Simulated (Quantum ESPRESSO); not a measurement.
## Magnetic state of Tm2SO2 from several starts

Aim: find out which collinear order of Tm2SO2 costs least.

Main program and level: Quantum ESPRESSO 7.5; PBE; plane waves with SSSP 1.3 efficiency PBE potentials, no spin-orbit coupling.

### 1. The starting structure

It takes space group P-3m1 (No. 164, trigonal). Conventional cell: a = 3.743 Å, b = 3.743 Å, c = 6.523 Å, α = 90.00°, β = 90.00°, γ = 120.00°. Tm has 4 O at 2.24 to 2.26 Å and 3 S at 2.84 Å nearest. Nearest to S lie 6 Tm at 2.84 Å. Nearest to O lie 4 Tm at 2.24 to 2.26 Å. Farther neighbours and most contacts between anions are not listed.

The cell comes from the Crystallography Open Database.

### 2. Run 1, typed as ferro ++

The signs are those of the starting moments on the seeded atoms, the atoms that are given a moment.

Contents of pw.in:

```
&CONTROL
  calculation = 'scf'
  prefix = 'pwscf'
  outdir = './tmp'
  pseudo_dir = './pseudo'
  disk_io = 'nowf'
/
&SYSTEM
  ibrav = 0
  nat = 5
  ntyp = 3
  ecutwfc = 55
  ecutrho = 440
  nbnd = 44
  occupations = 'smearing'
  smearing = 'fd'
  degauss = 0.00367493
  nspin = 2
  starting_magnetization(1) = 0.087
  starting_magnetization(2) = 0
  starting_magnetization(3) = 0
/
&ELECTRONS
  conv_thr = 1d-08
  electron_maxstep = 150
  mixing_beta = 0.3
/
ATOMIC_SPECIES
Tm    168.9342 Tm.paw.z_23.atompaw.wentzcovitch.v1.2.upf
S      32.0600 s_pbe_v1.4.uspp.F.UPF
O      15.9990 O.pbe-n-kjpaw_psl.0.1.UPF
CELL_PARAMETERS angstrom
   3.7430000000    0.0000000000    0.0000000000
  -1.8715000000    3.2415330864    0.0000000000
   0.0000000000    0.0000000000    6.5230000000
ATOMIC_POSITIONS crystal
Tm      0.3333333333    0.6666666667    0.2818000000
Tm      0.6666666667    0.3333333333    0.7182000000
S       0.0000000000    0.0000000000    0.0000000000
O       0.3333333333    0.6666666667    0.6290000000
O       0.6666666667    0.3333333333    0.3710000000
K_POINTS automatic
6 6 6 0 0 0
```

Launch:

```
> OMP_NUM_THREADS=1 mpirun -n 2 pw.x -nk 2 -in pw.in > pw.out
```

What it wrote:

```text
Program PWSCF v.7.5 starts

     file Tm.paw.z_23.atompaw.wentzcovitch.v1.2.upf: wavefunction(s)  6S 0P 5D 0D 4F 0F renormalized
     file O.pbe-n-kjpaw_psl.0.1.UPF: wavefunction(s)  2P renormalized
     Message from routine setup:
     using ibrav=0 with symmetry is DISCOURAGED, use correct ibrav instead

     K-points division:     npool     =       2
     Subspace diagonalization in iterative solution of the eigenvalue problem:

     G-vector sticks info
     --------------------
     sticks:   dense  smooth     PW     G-vecs:    dense   smooth      PW
     Sum        1519     757    223                83249    29423    4729

     Using Slab Decomposition

     bravais-lattice index     =            0
     lattice parameter (alat)  =       7.0732  a.u.
     unit-cell volume          =     534.0898 (a.u.)^3
     number of atoms/cell      =            5
     number of atomic types    =            3
     number of electrons       =        64.00
     number of Kohn-Sham states=           44
     kinetic-energy cutoff     =      55.0000  Ry
     charge density cutoff     =     440.0000  Ry
     scf convergence threshold =      1.0E-08
     mixing beta               =       0.3000
     number of iterations used =            8  plain     mixing
     Exchange-correlation= SLA  PW   PBX  PBC
                           (   1   4   3   4   0   0   0)

     celldm(1)=   7.073245  celldm(2)=   0.000000  celldm(3)=   0.000000
     celldm(4)=   0.000000  celldm(5)=   0.000000  celldm(6)=   0.000000

     crystal axes: (cart. coord. in units of alat)
               a(1) = (   1.000000   0.000000   0.000000 )
               a(2) = (  -0.500000   0.866025   0.000000 )
               a(3) = (   0.000000   0.000000   1.742720 )

     reciprocal axes: (cart. coord. in units 2 pi/alat)
               b(1) = (  1.000000  0.577350 -0.000000 )
               b(2) = (  0.000000  1.154701  0.000000 )
               b(3) = (  0.000000 -0.000000  0.573816 )

     PseudoPot. # 1 for Tm read from file:
     Tm.paw.z_23.atompaw.wentzcovitch.v1.2.upf
     Pseudo is Projector augmented-wave + core cor, Zval = 23.0
     Generated using ATOMPAW code
     Shape of augmentation charge: BESSEL
     Using radial grid of 1116 points,  8 beta functions with:
                l(1) =   0
                l(2) =   0
                l(3) =   1
                l(4) =   1
                l(5) =   2
                l(6) =   2
                l(7) =   3
                l(8) =   3
     Q(r) pseudized with 0 coefficients

     PseudoPot. # 2 for S  read from file:
     s_pbe_v1.4.uspp.F.UPF
     Pseudo is Ultrasoft + core correction, Zval =  6.0
     Generated by new atomic code, or converted to UPF format
     Using radial grid of  907 points,  6 beta functions with:
                l(1) =   0
                l(2) =   0
                l(3) =   1
                l(4) =   1
                l(5) =   2
                l(6) =   2
     Q(r) pseudized with  8 coefficients,  rinner =    1.300   1.300   1.300
                                                       1.300   1.300

     PseudoPot. # 3 for O  read from file:
     O.pbe-n-kjpaw_psl.0.1.UPF
     Pseudo is Projector augmented-wave + core cor, Zval =  6.0
     Generated using "atomic" code by A. Dal Corso  v.5.0.99 svn rev. 10869
     Shape of augmentation charge: BESSEL
     Using radial grid of 1095 points,  4 beta functions with:
                l(1) =   0
                l(2) =   0
                l(3) =   1
                l(4) =   1
     Q(r) pseudized with 0 coefficients

     atomic species   valence    mass     pseudopotential
     Tm               23.00   168.93420     Tm( 1.00)
     S                 6.00    32.06000     S ( 1.00)
     O                 6.00    15.99900     O ( 1.00)

     Starting magnetic structure
     atomic species   magnetization
     Tm              0.087
     S               0.000
     O               0.000

     12 Sym. Ops., with inversion, found

   Cartesian axes

     site n.     atom                  positions (alat units)
         1        Tm     tau(   1) = (  -0.0000000   0.5773503   0.4910984  )
         2        Tm     tau(   2) = (   0.5000000   0.2886751   1.2516213  )
         3        S      tau(   3) = (   0.0000000   0.0000000   0.0000000  )
         4        O      tau(   4) = (  -0.0000000   0.5773503   1.0961707  )
         5        O      tau(   5) = (   0.5000000   0.2886751   0.6465490  )

     number of k points=    34  Fermi-Dirac smearing, width (Ry)=  0.0037
                       cart. coord. in units 2pi/alat
        k(    1) = (   0.0000000   0.0000000   0.0000000), wk =   0.0046296
        k(    2) = (   0.0000000   0.0000000   0.0956360), wk =   0.0092593
        k(    3) = (   0.0000000   0.0000000   0.1912719), wk =   0.0092593
        k(    4) = (   0.0000000   0.0000000  -0.2869079), wk =   0.0046296
        k(    5) = (   0.0000000   0.1924501   0.0000000), wk =   0.0277778
        [... 29 further k-points ...]

     Dense  grid:    83249 G-vectors     FFT dimensions: (  48,  48,  90)

     Smooth grid:    29423 G-vectors     FFT dimensions: (  36,  36,  60)

     Generating pointlists ...
     new r_m :   0.2466 (alat units)  1.7445 (a.u.) for type    1
     new r_m :   0.3127 (alat units)  2.2115 (a.u.) for type    2
     new r_m :   0.2466 (alat units)  1.7445 (a.u.) for type    3

     Initial potential from superposition of free atoms

     starting charge      63.9912, renormalised to      64.0000
     Starting wfcs are   76 randomized atomic wfcs
     Checking if some PAW data can be deallocated...

     Self-consistent Calculation

     iteration #  1     ecut=    55.00 Ry     beta= 0.30
     Davidson diagonalization with overlap
     ethr =  1.00E-02,  avg # of iterations =  2.6

     total energy              =   -2000.53964324 Ry
     estimated scf accuracy    <       1.22994046 Ry

     total magnetization       =     3.60 Bohr mag/cell
     absolute magnetization    =     3.60 Bohr mag/cell

     iteration #  2     ecut=    55.00 Ry     beta= 0.30
     Davidson diagonalization with overlap
     ethr =  1.92E-03,  avg # of iterations =  2.2

     total energy              =   -2000.79548810 Ry
     estimated scf accuracy    <       0.18184133 Ry

     total magnetization       =     4.00 Bohr mag/cell
     absolute magnetization    =     4.00 Bohr mag/cell

     iteration #  3     ecut=    55.00 Ry     beta= 0.30
     Davidson diagonalization with overlap
     ethr =  2.84E-04,  avg # of iterations =  2.1

     total energy              =   -2000.81704327 Ry
     estimated scf accuracy    <       0.05439060 Ry

     total magnetization       =     3.88 Bohr mag/cell
     absolute magnetization    =     3.88 Bohr mag/cell

     [... further iterations left out ...]

     iteration # 17     ecut=    55.00 Ry     beta= 0.30
     Davidson diagonalization with overlap
     ethr =  4.62E-10,  avg # of iterations =  2.4

     total energy              =   -2000.86379598 Ry
     estimated scf accuracy    <       0.00000013 Ry

     total magnetization       =     3.99 Bohr mag/cell
     absolute magnetization    =     4.02 Bohr mag/cell

     iteration # 18     ecut=    55.00 Ry     beta= 0.30
     Davidson diagonalization with overlap
     ethr =  1.97E-10,  avg # of iterations =  2.0

     total energy              =   -2000.86379591 Ry
     estimated scf accuracy    <       0.00000005 Ry

     total magnetization       =     3.99 Bohr mag/cell
     absolute magnetization    =     4.02 Bohr mag/cell

     iteration # 19     ecut=    55.00 Ry     beta= 0.30
     Davidson diagonalization with overlap
     ethr =  8.21E-11,  avg # of iterations =  2.9

     total energy              =   -2000.86379615 Ry
     estimated scf accuracy    <       0.00000002 Ry

     total magnetization       =     3.99 Bohr mag/cell
     absolute magnetization    =     4.02 Bohr mag/cell

     iteration # 20     ecut=    55.00 Ry     beta= 0.30
     Davidson diagonalization with overlap
     ethr =  2.53E-11,  avg # of iterations =  2.0

     Magnetic moment per site  (integrated on atomic sphere of radius R)
     atom   1 (R=0.247)  charge= 19.1246  magn=  1.8066
     atom   2 (R=0.247)  charge= 19.1246  magn=  1.8066
     atom   3 (R=0.313)  charge=  5.2709  magn=  0.1443
     atom   4 (R=0.247)  charge=  6.0430  magn=  0.0868
     atom   5 (R=0.247)  charge=  6.0430  magn=  0.0868

     End of self-consistent calculation

     [... lines left out ...]
     the Fermi energy is    12.3288 ev

!    total energy              =   -2000.86379620 Ry
     estimated scf accuracy    <          1.1E-09 Ry
     smearing contrib. (-TS)   =      -0.00539064 Ry
     internal energy E=F+TS    =   -2000.85840556 Ry

     The total energy is F=E-TS. E is the sum of the following terms:
     one-electron contribution =    -643.99515136 Ry
     hartree contribution      =     318.35519557 Ry
     xc contribution           =     -94.72698262 Ry
     ewald contribution        =    -584.87694773 Ry
     one-center paw contrib.   =    -995.61451942 Ry

     total magnetization       =     3.99 Bohr mag/cell
     absolute magnetization    =     4.02 Bohr mag/cell

     convergence has been achieved in  20 iterations

=------------------------------------------------------------------------------=
   JOB DONE.
=------------------------------------------------------------------------------=
```

Wall time 4.1 min (2 MPI ranks of Arm Neoverse V2, shared host); peak memory 1.1 GiB.

Spin moment in the atom's sphere by atom:

| atom | spin moment in the atom's sphere (μB) |
| --- | --- |
| Tm1 | 1.81 |
| Tm2 | 1.81 |
| S3 | 0.14 |
| O4 | 0.09 |
| O5 | 0.09 |

Numbers from this step:

```
smearing term TS       : 0.07334 eV
magnetization          : 3.994 μB
absolute magnetization : 4.017 μB
final state            : ferromagnetic
```

Spin density in the ac plane at fractional y = 0.333, with atoms of Tm and O within 0.2 Å of it.

Values in e/Å³, 24 rows by 14 columns, each cell a mean:
```
0.0 0.0 0.0 0.0 0.0 0.0 0.0 0.0 0.0 0.0 0.0 0.0 0.0 0.0
0.0 0.0 0.0 0.0 0.0 0.0 0.0 0.0 0.0 0.0 0.0 0.0 0.0 0.0
0.0 0.0 0.0 0.0 0.0 0.0 0.0 0.0 0.0 0.0 0.0 0.0 0.0 0.0
0.0 0.0 0.0 0.0 0.0 0.0 0.0 0.0 0.2 0.4 0.2 0.0 0.0 0.0
0.0 0.0 0.0 0.0 0.0 0.0 0.0 0.1 0.7 1.3 0.8 0.2 0.0 0.0
0.0 0.0 0.0 0.0 0.0 0.0 0.1 0.6 1.6 2.3 1.8 0.7 0.1 0.0
0.0 0.0 0.0 0.0 0.0 0.0 0.1 0.8 2.1 2.9 2.4 1.1 0.2 0.0
0.0 0.0 0.0 0.0 0.0 0.0 0.0 0.6 1.6 2.3 1.8 0.8 0.1 0.0
0.0 0.0 0.0 0.0 0.0 0.0 0.0 0.1 0.6 1.1 0.7 0.2 0.0 0.0
0.0 0.0 0.0 0.0 0.0 0.0 0.0 0.0 0.1 0.3 0.2 0.0 0.0 0.0
0.0 0.0 0.0 0.0 0.0 0.0 0.0 0.0 0.0 0.0 0.0 0.0 0.0 0.0
0.0 0.0 0.0 0.0 0.0 0.0 0.0 0.0 0.0 0.0 0.0 0.0 0.0 0.0
0.0 0.0 0.0 0.0 0.0 0.0 0.0 0.0 0.0 0.0 0.0 0.0 0.0 0.0
0.0 0.0 0.0 0.0 0.0 0.0 0.0 0.0 0.1 0.1 0.1 0.0 0.0 0.0
0.0 0.0 0.0 0.0 0.0 0.0 0.0 0.0 0.1 0.1 0.1 0.0 0.0 0.0
0.0 0.0 0.0 0.0 0.0 0.0 0.0 0.0 0.1 0.1 0.1 0.0 0.0 0.0
0.0 0.0 0.0 0.0 0.0 0.0 0.0 0.0 0.1 0.1 0.1 0.0 0.0 0.0
0.0 0.0 0.0 0.0 0.0 0.0 0.0 0.0 0.0 0.0 0.0 0.0 0.0 0.0
0.0 0.0 0.0 0.0 0.0 0.0 0.0 0.0 0.0 0.0 0.0 0.0 0.0 0.0
0.0 0.0 0.0 0.0 0.0 0.0 0.0 0.0 0.0 0.0 0.0 0.0 0.0 0.0
0.0 0.0 0.0 0.0 0.0 0.0 0.0 0.0 0.0 0.0 0.0 0.0 0.0 0.0
0.0 0.0 0.0 0.0 0.0 0.0 0.0 0.0 0.0 0.0 0.0 0.0 0.0 0.0
0.0 0.0 0.0 0.0 0.0 0.0 0.0 0.0 0.0 0.0 0.0 0.0 0.0 0.0
0.0 0.0 0.0 0.0 0.0 0.0 0.0 0.0 0.0 0.0 0.0 0.0 0.0 0.0
```
Columns run along a (3.7 Å), rows up along c (6.5 Å). Atoms in or near the plane, at fractional coordinates: Tm at (0.67, 0.72), O at (0.67, 0.37).

Valence density in the ac plane at fractional y = 0.333, with atoms of Tm and O within 0.2 Å of it. It is the smooth field of the valence electrons, not physical close to the nuclei.

Values in e/Å³, 24 rows by 14 columns, each cell a mean:
```
 0  0  0  0  0  0  0  0  0  0  0  0  0  0
 0  0  0  0  0  0  0  0  0  0  0  0  0  0
 0  0  0  0  0  0  0  0  0  0  0  0  0  0
 0  0  0  0  0  0  0  1  2  2  2  1  0  0
 0  0  0  0  0  0  1  3  7  9  7  4  1  0
 0  0  0  0  0  0  1  7 14 19 16  8  2  0
 0  0  0  0  0  0  2  9 18 23 20 10  3  1
 0  0  0  0  0  0  1  7 14 19 16  8  2  1
 0  0  0  0  0  0  1  3  6  8  7  3  1  0
 0  0  0  0  0  0  0  1  2  2  2  1  0  0
 0  0  0  0  0  0  0  0  0  1  0  0  0  0
 0  0  0  0  0  0  0  0  1  1  1  0  0  0
 0  0  0  0  0  0  0  1  1  2  2  1  0  0
 0  0  0  0  0  0  0  1  3  5  4  2  1  0
 0  0  0  0  0  0  1  2  5  6  6  3  1  0
 0  0  0  0  0  0  1  2  5  6  6  3  1  0
 0  0  0  0  0  0  0  1  3  4  3  1  1  0
 0  0  0  0  0  0  0  0  1  1  1  1  0  0
 0  0  0  0  0  0  0  0  0  0  0  0  0  0
 0  0  0  0  0  0  0  0  0  0  0  0  0  0
 0  0  0  0  0  0  0  0  0  0  0  0  0  0
 0  0  0  0  0  0  0  0  0  0  0  0  0  0
 0  0  0  0  0  0  0  0  0  0  0  0  0  0
 0  0  0  0  0  0  0  0  0  0  0  0  0  0
```
Columns run along a (3.7 Å), rows up along c (6.5 Å). Atoms in or near the plane, at fractional coordinates: Tm at (0.67, 0.72), O at (0.67, 0.37).

(Continued in part 2 of 2.)

[Logs and program files are shortened in this print: banners, set-up blocks, solver, clock and traceback lines can be left out without a mark of their own.]

[Logs are printed without paths, hosts, clocks, repeated set-up lines and the standing remarks that a program may print on its own settings, such as how far it seeks lower states.]

[Hosts, paths, dates, database ids (printed as entryN), source tags and the programs' standing remarks are cut or masked in the printed files.]

[Where a cell is said to come from a database of computed structures, the database is the Materials Project.]
